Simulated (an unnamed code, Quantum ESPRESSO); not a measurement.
# PrTe (Fm-3m): zone-centre phonons

Aim: the zone-centre modes of PrTe (Fm-3m).

Calculated with Quantum ESPRESSO 7.5; DFT PBEsol, scalar-relativistic, plane waves, PseudoDojo norm-conserving, 4f in core pseudopotentials.

This is a report of a sequence of runs, with most program output left out.

### Step 1. Starting point

It takes space group Fm-3m (No. 225, cubic). Conventional cell: a = 6.317 Å, b = 6.317 Å, c = 6.317 Å, α = 90.00°, β = 90.00°, γ = 90.00°. Pr has 6 Te at 3.16 Å nearest. Nearest to Te lie 6 Pr at 3.16 Å. Farther neighbours and most contacts between anions are not listed.

As a file:

```
Pr Te
1.0
    -3.15860    0.00000    3.15860
     0.00000    3.15860    3.15860
    -3.15860    3.15860    0.00000
Pr Te
1 1
Direct
  0.00000 0.00000 0.00000
  0.50000 0.50000 0.50000
```

### Step 2. A probe with smearing

A cheap run with smearing and empty bands tells whether the crystal has a gap, which decides between fixed occupations and smearing later on.

probe.in reads:

```
&control
   calculation = 'scf'
   prefix = 'x'
   outdir = './tmp'
   pseudo_dir = './pseudo'
   tprnfor = .true.
   tstress = .true.
   verbosity = 'high'
/
&system
   ibrav = 2
   celldm(1) = 11.93777787
   nat = 2
   ntyp = 2
   ecutwfc = 68.0
   input_dft = 'pbesol'
   occupations = 'smearing'
   smearing = 'gaussian'
   degauss = 0.01
/
&electrons
   conv_thr = 1.0d-07
   mixing_beta = 0.7
   electron_maxstep = 100
/
ATOMIC_SPECIES
 Pr    140.9077  Pr.upf
 Te    127.6000  Te.upf
ATOMIC_POSITIONS crystal
 Pr     0.000000000   0.000000000   0.000000000
 Te     0.500000000   0.500000000   0.500000000
K_POINTS automatic
 6 6 6 0 0 0
```

Launch:

```sh
$ OMP_NUM_THREADS=1 mpirun -n 4 pw.x -nk 4 -in probe.in > probe.out
```

Numbers from this step:

| Property | Result |
| --- | --- |
| volume per atom | 31.51 Å³ |
| pressure | -0.462 GPa |
| gap on the k-mesh | 0 eV |

No gap opens on this mesh, so smearing is kept; the start stands at -0.46 GPa.

### Step 3. Relaxing the cell and atoms

Frequencies change by per cents with a per cent of volume, so the structure is first brought to rest at this level of theory.

relax.in reads:

```
&control
   calculation = 'vc-relax'
   prefix = 'x'
   outdir = './tmp'
   pseudo_dir = './pseudo'
   tprnfor = .true.
   tstress = .true.
   forc_conv_thr = 2.0d-05
   etot_conv_thr = 1.0d-07
   nstep = 40
/
&system
   ibrav = 2
   celldm(1) = 11.93777787
   nat = 2
   ntyp = 2
   ecutwfc = 68.0
   input_dft = 'pbesol'
   occupations = 'smearing'
   smearing = 'mv'
   degauss = 0.02
/
&electrons
   conv_thr = 1.0d-11
   mixing_beta = 0.7
   electron_maxstep = 100
/
&ions
/
&cell
   press_conv_thr = 0.1
/
ATOMIC_SPECIES
 Pr    140.9077  Pr.upf
 Te    127.6000  Te.upf
ATOMIC_POSITIONS crystal
 Pr     0.000000000   0.000000000   0.000000000
 Te     0.500000000   0.500000000   0.500000000
K_POINTS automatic
 8 8 8 0 0 0
```

Launch:

```sh
$ OMP_NUM_THREADS=1 mpirun -n 4 pw.x -nk 4 -in relax.in > relax.out
```

Step by step:

```tsv
step	energy less that of the first step (eV)	largest force (eV/Å)	pressure (GPa)	volume (Å³)
1	0.0000	0.0000	-0.47	63.03
2	-0.0004	0.0000	-0.30	62.88
3	-0.0006	0.0000	-0.05	62.65
4	-0.0006	0.0000	0.00	62.61
5	-0.0006	0.0000	0.00	62.61
6	0.0002	0.0000	-0.04	62.61
```

```tsv
conventional cell, symmetrised	before	after	change
a (Å)	6.317	6.303	-0.2 %
b (Å)	6.317	6.303	-0.2 %
c (Å)	6.317	6.303	-0.2 %
volume (Å³/atom)	31.51	31.31	-0.7 %
```

Final coordinates:

```cif
data_structure
_symmetry_space_group_name_H-M 'P 1'
_symmetry_Int_Tables_number 1
_cell_length_a 4.4571
_cell_length_b 4.4571
_cell_length_c 4.4571
_cell_angle_alpha 60.000
_cell_angle_beta 60.000
_cell_angle_gamma 60.000
_cell_volume 62.61
loop_
_atom_site_label
_atom_site_type_symbol
_atom_site_fract_x
_atom_site_fract_y
_atom_site_fract_z
_atom_site_occupancy
Pr1 Pr 0.00000 0.00000 0.00000 1
Te2 Te 0.50000 0.50000 0.50000 1
```

The last row of the table of steps is pw.x's closing run on a basis chosen anew for the final cell, so its energy can jump.

This step gave:

```yaml
volume_per_atom: 31.31 Å³
pressure: -0.042 GPa
```

The volume changes by -0.7 % from the cell with which this run began.

### Step 4. Ground state

Perturbation theory inherits every error of the wavefunctions, so the threshold is set near the limit of the arithmetic. Smearing stays on, as the first look found no gap above 0.3 eV.

scf.in reads:

```
&control
   calculation = 'scf'
   prefix = 'x'
   outdir = './tmp'
   pseudo_dir = './pseudo'
   tprnfor = .true.
   tstress = .true.
/
&system
   ibrav = 2
   celldm(1) = 11.91160379
   nat = 2
   ntyp = 2
   ecutwfc = 68.0
   input_dft = 'pbesol'
   occupations = 'smearing'
   smearing = 'mv'
   degauss = 0.02
/
&electrons
   conv_thr = 1.0d-12
   mixing_beta = 0.7
   electron_maxstep = 100
/
ATOMIC_SPECIES
 Pr    140.9077  Pr.upf
 Te    127.6000  Te.upf
ATOMIC_POSITIONS crystal
 Pr     0.000000000   0.000000000   0.000000000
 Te     0.500000000   0.500000000   0.500000000
K_POINTS automatic
 8 8 8 0 0 0
```

Launch:

```sh
$ OMP_NUM_THREADS=1 mpirun -n 4 pw.x -nk 4 -in scf.in > scf.out
```

The cell stands at -0.042 GPa, close enough for phonons.

### Step 5. Zone-centre response

At q = 0 one unit cell holds all displacements; symmetry groups them into irreducible representations that are solved one by one. With smeared occupations no response to a homogeneous field can be asked.

ph.in reads:

```
phonons
&inputph
   prefix = 'x'
   outdir = './tmp'
   fildyn = 'g.dyn'
   tr2_ph = 1.0d-18
   alpha_mix(1) = 0.4
   nmix_ph = 8
/
0.000000000 0.000000000 0.000000000
```

Launch:

```sh
$ OMP_NUM_THREADS=1 mpirun -n 4 ph.x -nk 4 -in ph.in > ph.out
```

Numbers from this step:

```yaml
largest_acoustic_frequency_at_the_zone_centre_before_the_sum_rule: -2.74 cm⁻¹
highest_optical_zone_centre_mode_no_lo_to_term: 155.6 cm⁻¹
lowest_optical_zone_centre_mode: 155.6 cm⁻¹
```

Optical modes; normalised displacements of the dynamical-matrix file. Modes at Γ, with each element's share of the kinetic energy:

```tsv
mode	frequency (cm⁻¹)	symmetry	Pr %	Te %
1	155.6	T1u	48	52
2	155.6	T1u	48	52
3	155.6	T1u	48	52
```

Displacements in mode 1 (155.6 cm⁻¹), the largest set to 1:
```
Pr1 -0.04 -0.91  0.74
Te2  0.04  1.00 -0.81
```

The acoustic modes at Γ come out as far as 2.7 cm⁻¹ from zero, where they should vanish, a small numerical error.

### Step 6. Zone-centre analysis

A rigid shift of the crystal must cost nothing, but grids and finite bases break this; the acoustic sum rule is imposed before the matrix is diagonalised again.

dynmat.in reads:

```
&input
   fildyn = 'g.dyn'
   asr = 'simple'
/
```

Launch:

```sh
$ dynmat.x -in dynmat.in > dynmat.out
```

Numbers from this step:

```yaml
highest_optical_zone_centre_mode_no_lo_to_term: 155.7 cm⁻¹
lowest_optical_zone_centre_mode: 155.7 cm⁻¹
```

Zone-centre frequencies as printed; negative means imaginary. Modes:

```tsv
mode	frequency (cm⁻¹)
1	0
2	0
3	0
4	155.7
5	155.7
6	155.7
```

The rule moves no optical mode by more than 0.1 cm⁻¹.

### Step 7. Sum rules set otherwise (asr no)

Without the rule the raw error of the acoustic modes shows.

dynmat.in reads:

```
&input
   fildyn = 'g.dyn'
   asr = 'no'
/
```

Launch:

```sh
$ dynmat.x -in dynmat.in > dynmat.out
```

Read from the output:

```
highest optical zone-centre mode (no LO-TO term) : 155.6 cm⁻¹
lowest optical zone-centre mode                  : 155.6 cm⁻¹
```

Zone-centre frequencies as printed; negative means imaginary. Modes:

```tsv
mode	frequency (cm⁻¹)
1	-2.74
2	-2.74
3	-2.74
4	155.6
5	155.6
6	155.6
```

Against the first rule no mode moves by more than 2.8 cm⁻¹.

### Step 8. Sum rules set otherwise: a sum rule for molecules or wires on a crystal

This rule also removes rotations, which suits molecules and not a crystal; it is tried to see the harm.

dynmat.in reads:

```
&input
   fildyn = 'g.dyn'
   asr = 'zero-dim'
/
```

Launch:

```sh
$ dynmat.x -in dynmat.in > dynmat.out
```

The run ended normally, but on settings that are not sound.

The fault: a sum rule for molecules or wires on a crystal; 2 optical modes are projected out to zero frequency, as if they were rotations.

For a crystal the rule has to be 'simple' or 'crystal'.

Zone-centre frequencies as printed; negative means imaginary. Modes:

```tsv
mode	frequency (cm⁻¹)
1	0
2	0
3	0
4	0
5	0
6	155.6
```

### Step 9. A second program

The same cell goes through another code at the same cutoff. The potentials differ. Its k mesh is centred on Γ.

This step: DFT PBEsol, scalar-relativistic, plane waves, norm-conserving pseudopotentials, 4f in core (unnamed code).

input.yaml reads:

```yaml
crystal:
  lattice:
    - [-3.1516746357, 0.0, 3.1516746357]
    - [0.0, 3.1516746357, 3.1516746357]
    - [-3.1516746357, 3.1516746357, 0.0]
  atoms:
    - { symbol: Pr, position: [0.0, 0.0, 0.0] }
    - { symbol: Te, position: [0.5, 0.5, 0.5] }
kpoints:
  mp_grid: { grid: [8, 8, 8] }
hamiltonian:
  xc: pbesol
  pseudopotentials:
    kind: nc
    paw: { Pr: "pseudopotentials/pbe/nc/lanthanide_3plus/Pr.nc.paw" }
    accuracy: standard
scf:
  occupations: { method: cold, width: 0.27211 }
output:
  eigenvalues: true
basis:
  ecutwfc: 925.187
phonons:
  method: dfpt
```

Launch:

```sh
$ dft run input.yaml --threads 4 --pin off --max-ram 8192MiB --backend cpu --events-out ev --progress --plain --runs-dir out
```

It took 17 s on 4 threads; peak memory 1.1 GiB; 64 s of CPU time.

This step gave:

- sum-rule residual before enforcement: 4.62e-5 eV/Å²
- highest optical zone-centre mode (no LO-TO term): 155.3 cm⁻¹
- lowest optical zone-centre mode: 155.3 cm⁻¹

### Step 10. Side by side: QE PseudoDojo and the unnamed code, library NC

Numbers from this step:

```yaml
root_mean_square_difference: 0.37 cm⁻¹
largest_difference: 0.37 cm⁻¹
```

Frequencies side by side, by row:

```tsv
q (reciprocal lattice)	mode	QE PseudoDojo (cm⁻¹)	unnamed code, library NC (cm⁻¹)
0 0 0	1	0	0
0 0 0	2	0	0
0 0 0	3	0	0
0 0 0	4	155.7	155.3
0 0 0	5	155.7	155.3
0 0 0	6	155.7	155.3
```

At the zone centre the largest difference (acoustic modes at Γ apart) is 0.2 % of the highest mode.

### Step 11. Outcome

| Quantity | Value |
| --- | --- |
| space group after relaxation | Fm-3m |
| volume per atom | 31.3 Å³ |
| highest optical zone-centre mode (no LO-TO term) | 155.7 cm⁻¹ |
| imaginary optical modes at the zone centre (no q mesh in this session) | none |
| largest difference from the unnamed code, library NC | 0.37 cm⁻¹ |

In words: At the PBEsol level the optical modes of PrTe (Fm-3m) at the zone centre lie at 156 cm⁻¹. QE PseudoDojo and the unnamed code, library NC agree to 0.37 cm⁻¹ (0.2 % of the highest mode compared) on all solved modes but the acoustic ones at Γ, without the LO-TO term. These are harmonic frequencies at zero temperature: anharmonic shifts and linewidths and thermal expansion are left out. Spin-orbit coupling is left out, which can matter for the heavy elements here. In a metal the frequencies hang on the k mesh and the smearing, most of all near Kohn anomalies. The runs are without spin polarisation, although the cell has an odd electron count or an open d or f shell, so a magnetic state was not tested. The 4f electrons are frozen in the core as for a trivalent ion, in files made for PBE, so their moments and any magnetic order are left out. The relaxation ran at 68 Ry, under the 82 Ry recommended for these files; the stress of so short a basis can leave the cell about one per cent too small. The unnamed code warns that the cutoff lies 17 % under the one recommended for these files; agreement at one cutoff is not convergence. The total energies of the two programs lie far apart, so at least one potential file in the unnamed code's library differs from the published one read by the first program.

[Host names and launcher messages were left out of these logs when they were recorded.]

[Logs are printed without paths, hosts, clocks, repeated set-up lines and the standing remarks that a program may print on its own settings, such as how far it seeks lower states.]

[Hosts, paths, dates, database ids (printed as entryN), source tags and the programs' standing remarks are cut or masked in the printed files.]
